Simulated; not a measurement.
# MgTe (P6_3mc): least direct gap against volume

The cell of MgTe (P6_3mc) is scaled evenly and the response computed anew at each volume, on one mesh. The atoms keep their fractional positions.

It takes space group P6_3mc (No. 186, hexagonal). The conventional cell has a = 4.520 Å, b = 4.520 Å, c = 7.330 Å, α = 90.00°, β = 90.00°, γ = 120.00°. Around Te on site b lie 4 Mg at 2.74 to 2.82 Å. Mg on site b is surrounded by 4 Te at 2.74 to 2.82 Å.

Method: LDA, independent particles, k-mesh 6×6×3 with interpolation inside its cells, Gaussian parameter 0.1 eV.

Launch of the response step: `dft run input.yaml --threads 4 --pin off --max-ram 8192MiB --backend cpu --events-out ev --progress --plain --runs-dir out`. The series took 8.2 min in all, on 4 threads of Intel(R) Xeon(R) Processor @ 2.50GHz (Skylake/Cascade Lake), on a shared host.

```
V/V₀  V (Å³, primitive cell)  least direct gap (eV)
0.94                  121.91                  2.608
0.96                  124.50                      ?
0.98                  127.10                  2.410
1.00                  129.69                  2.317
1.02                  132.29                  2.227
1.04                  134.88                  2.141
1.06                  137.47                  2.058
```

For small changes the quantity should be close to linear in ln V.

Working, on the rows shown:

| x = ln(V/V₀) | y = least direct gap |
| --- | --- |
| -0.0618754 | 2.608 |
| -0.0202027 | 2.41 |
| 0 | 2.317 |
| 0.0198026 | 2.227 |
| 0.0392207 | 2.141 |
| 0.0582689 | 2.058 |

Means: x̄ = 0.005869, ȳ = 2.2935. Σ(x − x̄)(y − ȳ) = -0.04283, Σ(x − x̄)² = 0.009356. Slope = -0.04283 / 0.009356 = -4.578; intercept = ȳ − slope · x̄ = 2.3204. The line misses the rows shown by at most 0.0044 eV.

What does the fit predict for the withheld row, and how well does it do?

At x = -0.040822 the line gives y = 2.5073 eV. The run gave 2.507 eV, so the interpolation holds to the digits printed.

Between the rows on either side of x = 0 the slope is (2.227 − 2.41) / (0.019803 − (-0.020203)) = -4.574. That is a volume deformation potential of -4.6 eV: the least direct gap on this mesh widens by 46 meV for each per cent of compression. LDA gaps are as a rule too small. Spin-orbit coupling is left out.

[Logs are printed without paths, hosts, clocks, repeated set-up lines and the standing remarks that a program may print on its own settings, such as how far it seeks lower states.]
